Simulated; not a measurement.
# Charge state +1 of H_i (bond centre, by F) in NaF (Fm-3m), part 2 of 2

Aim: the structure, spin and electronic states of H_i (bond centre, by F) in NaF (Fm-3m) with charge +1. The model is a cell of 54 host atoms with 1 H put in.

Plane-wave PAW DFT, PBEsol; relaxation and single points of a defect supercell at fixed charge in a uniform background.

So far. Step 2 (Relaxing the atoms, PBEsol): Among the atoms that came to bonding distance: F12–H55 1.15 Å (from 2.59).

## (3) Levels and charges at this geometry

Level of this step: plane-wave PAW DFT, PBEsol; single point of a charged defect supercell on the structure relaxed with PBEsol; PAW set soft_1.

This run also reports how far each state near the gap is spread.

Contents of qp1.point/input.yaml:

```yaml
crystal:
  checkpoint: "../qp1.relax_smeared.run"
  host: checkpoint
total_charge: 1
basis:
  ecutwfc: 420
  xc_grid: 2
hamiltonian:
  xc: pbesol
  pseudopotentials: { kind: paw, paw: { folder: soft_1 }, xc_functional: pbe }
kpoints:
  mp_grid: { grid: [1, 1, 1] }
scf:
  occupations: { method: fermi_dirac, width: 0.01 }
  max_iter: 80
output:
  forces: true
  eigenvalues: true
  charged_corrections:
    epsilon: 1.89
    static_epsilon: 5.29
    defect_position: [0.416667, 0.583333, 0.583333]
  eigenstates: { localisation: true }
  populations: true
  band_densities: [{ bands: [v1, v1] }, { bands: [c1, c1] }]
  write_density: true
  write_potential: true
  volumetric_format: npy
checkpoint:
  read: "../qp1.relax_smeared.run"
  write: "../qp1.point.run"
  compress: false
  write_wavefunctions: false
  write_every: 100000
```

On the command line:

```bash
> dft run input.yaml --threads 4 --pin off --max-ram 7536MiB --backend cpu --events-out ev --progress --plain --runs-dir out
```

Numbers of over 12 decimals in the logs are rounded to 6 here.

Output:

```text
[...]
crystal.checkpoint: the structure is that of <dir>, a `relax` run, at its step 14: its result, under pbesol at a charge of 1 e; 55 atoms read, 0 with a starting moment; crystal.structure_sha256 for this input is
[...]
Crystal: 55 atoms, lattice volume = 669.009 Å³
Basis set: ecut = 420 eV, 13107 PW (Γ), exchange–correlation on 144×144×144 points (8 copies of the dense FFT grid, shifted against one another)
Bands: 271, of which v1, the nominal top of the filled ones, is band 216 counted from 1 (215 counted from 0)
Symmetry: 1 space group operations
[...]
k-points: 1
[...]
Stability of the state it starts from, as read at its close in the unpolarized treatment: not read negative (Ritz values of 1 − χ₀K, real part plus size of imaginary part, from 1.1 to 1.4, by its mixing steps under no symmetry)
[...]
SCF iter   1: F=—  HF=-61550.059740 eV  |F-HF|=—  |Δ(HF+E_count)|=         —  Δρ=4.77e-6  dr2=8.33e-8  ethr=6.10e-11  ⟨swp⟩=4.0  Hψ=651  notcnv=0
[...]
SCF iter   2: F=-61550.059740 eV  HF=-61550.059740 eV  |F-HF|=1.77e-9  |Δ(HF+E_count)|=   2.14e-8  Δρ=1.10e-6  dr2=5.25e-9  ethr=1.93e-11  ⟨swp⟩=8.0  Hψ=1470  notcnv=0
SCF 1 converged in 2 iterations: F = -61550.059740 eV  dr2 = 5.25e-9
[...]
SCF converged after 2 iterations
Free energy (F): -61550.059740 eV
[...]
Internal energy: -61550.059740 eV  (E = F + TS)
E sigma→0 (E₀):  -61550.059740 eV
Fermi energy:    3.997186 eV
[...]
--- Forces (eV/Å), atoms counted from 1 ---
  atom   1  Na    -0.00011413    -0.00014271     0.00005533
  atom   2  F      0.00007018     0.00017745    -0.00009543
  [... 9 atoms left out ...]
  atom  12  F      0.00130966     0.00050201    -0.00154370
  [... 3 atoms left out ...]
  atom  16  F      0.00005745    -0.00005539     0.00003366
  [... 11 atoms left out ...]
  atom  28  F     -0.00009234     0.00074098    -0.00007036
  [... 1 atom left out ...]
  atom  30  F     -0.00007808    -0.00026663    -0.00005501
  [... 2 atoms left out ...]
  atom  33  Na     0.00033615     0.00074447    -0.00016182
  atom  34  F     -0.00016069    -0.00014559    -0.00013552
  atom  35  Na     0.00200584    -0.00040725     0.00228557
  [... 11 atoms left out ...]
  atom  47  Na     0.00019577    -0.00056296    -0.00021677
  [... 3 atoms left out ...]
  atom  51  Na    -0.00038807     0.00003110     0.00002945
  [... 3 atoms left out ...]
  atom  55  H      0.00072113     0.00122245    -0.00089102
  max |Σ_I F_I| component: 6.04e-6 eV/Å
--- Charged-cell corrections in eV (Makov–Payne, q = +1.000 e, ε = 1.890 of the electrons, 5.290 with the ions) ---
[...]
E_corr1          = +1.258024  (monopole, q²α_M/2εL)
  F Makov-Payne    = n/a  (the rows are of the electrons' constant alone; dft place-levels tells what screens the charge)
[...]
--- Band table (eV) ---
[...]
--- Löwdin populations: 55 sites ---
  site symbol       q [e]
     0     Na      8.2092
     1      F      7.7381
  [... 9 atoms left out ...]
    11      F      7.5547
  [... 3 atoms left out ...]
    15      F      7.7385
  [... 11 atoms left out ...]
    27      F      7.5546
  [... 1 atom left out ...]
    29      F      7.7385
  [... 2 atoms left out ...]
    32     Na      8.2082
    33      F      7.7397
    34     Na      8.2005
  [... 11 atoms left out ...]
    46     Na      8.2082
  [... 3 atoms left out ...]
    50     Na      8.2028
  [... 3 atoms left out ...]
    54      H      0.5937
  spilling = 0.002831 (of n_electrons = 432.000000)
--- Band densities, each state counted as filled ---
  window                                       electrons  max residual (eV)  cut levels
  bands: [v1, v1]                               2.000000            4.7e-10           1
  bands: [c1, c1]                               2.000000             3.6e-5           0
```

It took 3.6 s on 4 threads of Arm Neoverse V2, shared host; peak memory 0.85 GiB; 13 s of CPU time.

From eigenstates.tsv, first k-point; energies on the run's zero. The participation number counts the atoms that a state is spread over, of 55; bands count from 0.

```csv
spin,band,energy (eV),occupation,participation,largest share on,share
both,210,0.812,2.00,11.1,F4,0.18
both,211,0.814,2.00,13.2,F20,0.09
both,212,0.841,2.00,9.2,F20,0.15
both,213,0.949,2.00,23.1,F38,0.07
both,214,0.960,2.00,24.1,F4,0.05
both,215,0.960,2.00,21.1,F20,0.08
both,216,7.026,0.00,52.3,F12,0.03
both,217,9.555,0.00,34.0,F12,0.07
both,218,9.612,0.00,25.6,F28,0.08
both,219,10.012,0.00,39.9,F30,0.04
both,220,10.014,0.00,39.4,Na35,0.05
```

Under PBEsol at the zone centre alone, the highest filled state is spread over 21 of 55 atoms, and the lowest empty one, 6.07 eV above it, is spread over 52 of 55 atoms.

Löwdin populations of the atoms near the centre, and their excess over far atoms of the same element, which can also hold differences between inequivalent host sites (the log counts sites from 0):

```csv
atom,distance from the centre (Å),electrons,excess
F28,0.88,7.555,-0.184
H55,1.12,0.594,-
Na35,1.47,8.200,-0.008
F12,2.10,7.555,-0.184
F30,2.56,7.738,0.000
F16,2.57,7.738,0.000
Na47,2.63,8.208,-0.001
Na33,2.64,8.208,-0.001
```

Smooth density of the highest filled band in the bc plane at fractional x = 0.417, through the centre, with atoms of F within 0.45 Å of it.

Values in units of 1e-2 Å⁻³, 13 rows by 16 columns, each cell a mean:
```
0.0 0.1 0.2 0.1 0.0 0.0 0.0 0.2 0.2 0.1 0.0 0.0 0.3 0.5 0.2 0.0
0.0 0.1 0.7 0.8 0.2 0.0 0.0 0.3 0.9 0.5 0.1 0.0 0.4 1.6 1.2 0.2
0.0 0.0 0.2 0.2 0.1 0.0 0.0 0.1 0.2 0.2 0.1 0.0 0.1 0.3 0.3 0.2
0.0 0.0 0.0 0.0 0.0 0.0 0.0 0.0 0.0 0.0 0.0 0.0 0.0 0.0 0.0 0.0
0.0 0.0 0.0 0.0 0.0 0.0 0.0 0.0 0.0 0.0 0.0 0.0 0.0 0.0 0.0 0.0
0.0 0.1 0.3 0.3 0.1 0.0 0.0 0.1 0.1 0.0 0.0 0.0 0.1 0.3 0.2 0.0
0.0 0.0 0.1 0.2 0.1 0.0 0.0 0.0 0.0 0.0 0.0 0.0 0.0 0.1 0.2 0.1
0.0 0.0 0.0 0.0 0.0 0.0 0.0 0.0 0.0 0.0 0.0 0.0 0.0 0.0 0.0 0.0
0.0 0.1 0.1 0.0 0.0 0.0 0.0 0.0 0.0 0.0 0.0 0.0 0.0 0.0 0.0 0.0
0.0 0.3 1.0 0.8 0.1 0.0 0.1 0.4 0.6 0.2 0.0 0.0 0.3 0.6 0.3 0.0
0.0 0.1 1.0 1.7 0.6 0.1 0.0 0.3 0.9 0.6 0.1 0.0 0.2 0.8 0.7 0.2
0.0 0.0 0.1 0.1 0.1 0.0 0.0 0.0 0.0 0.1 0.1 0.0 0.0 0.1 0.1 0.0
0.0 0.0 0.0 0.0 0.0 0.0 0.0 0.0 0.0 0.0 0.0 0.0 0.0 0.0 0.0 0.0
```
Columns run along b (9.8 Å), rows up along c (9.8 Å). Atoms in or near the plane, at fractional coordinates: F at (0.50, 0.55).

Smooth density of the lowest empty band in the bc plane at fractional x = 0.417, through the centre, with atoms of F within 0.45 Å of it.

Values in units of 1e-2 Å⁻³, 13 rows by 16 columns, each cell a mean:
```
0.2 0.2 0.2 0.2 0.1 0.1 0.2 0.2 0.2 0.2 0.1 0.2 0.2 0.2 0.2 0.1
0.3 0.2 0.0 0.0 0.2 0.3 0.3 0.1 0.0 0.1 0.3 0.3 0.2 0.0 0.0 0.2
0.4 0.4 0.2 0.1 0.1 0.4 0.5 0.4 0.1 0.1 0.2 0.4 0.4 0.2 0.1 0.2
0.4 0.5 0.4 0.2 0.3 0.5 0.6 0.6 0.5 0.3 0.2 0.4 0.4 0.4 0.2 0.2
0.2 0.3 0.3 0.2 0.1 0.3 0.3 0.2 0.3 0.4 0.2 0.1 0.3 0.3 0.2 0.1
0.2 0.2 0.1 0.1 0.2 0.3 0.3 0.6 2.3 0.2 0.3 0.3 0.1 0.1 0.1 0.2
0.3 0.3 0.1 0.0 0.1 0.4 0.5 0.3 0.4 0.1 0.4 0.5 0.4 0.1 0.0 0.2
0.3 0.4 0.3 0.2 0.2 0.4 0.5 0.6 0.5 0.4 0.5 0.6 0.5 0.4 0.2 0.2
0.2 0.3 0.3 0.3 0.1 0.2 0.4 0.4 0.4 0.4 0.3 0.4 0.4 0.4 0.3 0.1
0.1 0.2 0.1 0.1 0.1 0.1 0.2 0.1 0.1 0.2 0.2 0.2 0.2 0.1 0.2 0.2
0.3 0.3 0.1 0.0 0.1 0.3 0.3 0.2 0.0 0.1 0.2 0.3 0.2 0.0 0.0 0.2
0.4 0.4 0.3 0.1 0.1 0.3 0.4 0.4 0.3 0.2 0.3 0.4 0.4 0.2 0.2 0.3
0.3 0.4 0.4 0.3 0.1 0.2 0.4 0.4 0.4 0.2 0.2 0.3 0.4 0.3 0.2 0.2
```
Columns run along b (9.8 Å), rows up along c (9.8 Å). Atoms in or near the plane, at fractional coordinates: F at (0.50, 0.55).

Electrostatic potential energy in the bc plane at fractional x = 0.417, through the centre, with atoms of F within 0.45 Å of it. With pseudopotentials it is smooth inside the atoms' cores, unlike the true potential.

Ten even steps from '_' (-14 eV) to '@' (8 eV), each cell a mean:
```
--##@@@@@@@@%%==____==%%@@@@@@@@##::__==##@@@@@@@@##--__
==##%%@@@@@@@@##==::==##@@@@@@@@%%##==++##@@@@@@@@@@##++
##%%@@@@%%**%%@@%%####%%@@@@**##@@@@%%##%%@@@@##**@@@@%%
@@@@@@@@%%==++@@@@@@%%@@@@@@**--##@@@@@@@@@@@@%%==##@@@@
@@@@@@@@@@%%%%@@@@@@@@@@@@@@@@%%%%@@@@@@@@@@@@@@@@@@@@@@
@@@@@@@@@@@@@@@@@@@@@@@@@@@@@@@@@@@@@@@@@@@@@@@@@@@@@@@@
%%@@@@@@%%%%####%%@@@@@@@@@@@@@@%%######%%@@@@@@%%%%####
**%%@@@@%%##==--++%%%%%%%%%%%%%%%%**----**%%@@@@%%##==--
::##%%@@@@%%==__..**%%%%**--++%%%%**::__--##%%@@%%##==__
--**%%@@@@%%##++--++##%%==____::##%%**--==##%%@@@@%%##==
##%%%%@@@@%%%%%%####%%%%##______--%%%%####%%%%%%%%@@@@%%
@@@@@@@@@@##%%@@@@%%%%@@@@##..__::@@@@@@%%@@@@@@##%%@@@@
@@@@@@@@@@@@@@@@@@@@@@@@@@@@@@##%%@@@@@@@@@@@@@@@@@@@@@@
@@@@@@@@@@@@@@@@@@@@@@@@@@@@@@@@%%@@@@@@@@@@@@@@@@@@@@@@
%%@@@@@@@@@@%%####%%@@@@@@@@@@%%####%%@@@@@@@@@@%%%%##%%
**%%@@@@@@@@##++--++%%@@@@@@@@%%**++++##@@@@@@@@%%##==--
::**%%@@@@@@%%++__..**%%@@@@@@@@##==::++%%@@@@@@@@##==__
--**%%@@@@@@@@##==::++%%@@@@@@@@%%##++++##@@@@@@@@@@##==
####%%@@@@##%%@@%%####%%@@@@**##@@@@%%##%%@@@@****@@@@%%
@@%%@@@@@@****@@@@@@%%@@@@@@##++%%@@@@@@@@@@@@%%++%%@@@@
@@@@@@@@@@@@@@@@@@@@@@@@@@@@@@@@@@@@@@@@@@@@@@@@@@@@@@@@
@@@@@@@@@@@@@@@@@@@@@@@@@@@@@@@@@@@@@@@@@@@@@@@@@@@@@@@@
%%@@@@@@@@%%%%####%%@@@@@@@@@@%%####%%%%@@@@@@@@%%######
**%%@@@@@@%%##--..--##@@@@@@@@%%**----##%%@@@@@@%%**----
```
Columns run along b (9.8 Å; values clipped at the 3rd and 97th percentile), rows up along c (9.8 Å). Atoms in or near the plane, at fractional coordinates: F at (0.50, 0.55).

From the caveats of place-levels on the PBEsol run of this state at the zone centre alone, each cut to its opening words:

- charge +1: it parts from the run at its places by a charge that spreads by about 3.5 Å along one vector (1.4 Å or more is wide), by its potential at epsilon 1.89, taken [...]
- charge +1: its only k-point is the zone centre, where a defect's energies can be off by tenths of an eV or more
- charge +1: its alignment with the host at atomic sites is doubtful: the cell is too small to show whether the defect's potential has decayed: take a larger one
- charge +1: the far atoms show a dipole or second moment of the defect's charge, for which the correction takes or leaves out 0.181 eV: further moments aren't read, and [...]

## (4) Summary of results

```yaml
charge: +1
total_moment: none, the run has no spin polarisation
energy_gained_in_the_first_finished_relaxation_of_this_state_as_set_up: 5.37 eV, from the start as set up
largest_displacement_from_the_places_given_at_the_start: 1.13 Å
neighbours_of_h55: F 1.15, F 1.15, Na 2.04, Na 2.04, F 2.83, F 2.83, F 2.83, F 2.83, Na 2.86, Na 2.86, Na 2.86, Na 2.86 Å
highest_filled_state_at_the_first_k_point: spread over 21 of 55 atoms
lowest_empty_state_at_the_first_k_point: 6.07 eV above it, spread over 52 of 55 atoms
```

What this shows: At charge +1 the cell relaxes by 5.37 eV from its start (a figure that depends in part on that start) in its first finished relaxation; after the last one (PBEsol) atoms stand up to 1.13 Å from the places given at the start; at the first k-point the highest filled state is spread over 21 of 55 atoms and the lowest empty one lies 6.07 eV above it. place-levels (PBEsol) holds charge +1 at 0 μB. The energy fell by 5.367 eV from the randomly displaced start; against the sites as typed, H55 ends farthest off, by 1.13 Å, once the mean shift is taken out. H55 ends 1.12 Å from where it was put, so the defect's name tells the start alone. Against a neutral run at the same places, place-levels reads the difference in charge as wide (3.50 Å where it is widest against the cell, wide from 1.39 Å); the carrier so read can be that of either run. Keep in mind: sampling at the zone centre alone can move energies of charged and open-shell states by tenths of an eV or more in cells of this size; PBEsol makes the gap too small and tends to spread out bound carriers.

[Logs are printed without paths, hosts, clocks, repeated set-up lines and the standing remarks that a program may print on its own settings, such as how far it seeks lower states.]

[Hosts, paths, dates, database ids (printed as entryN), source tags and the programs' standing remarks are cut or masked in the printed files.]

[A defect's name tells the site on which it was built; relaxed atoms can leave that site.]

[For some hosts the program warned that the k-mesh of the response run may be too coarse for force constants and the static dielectric constant; such warnings are not shown here.]
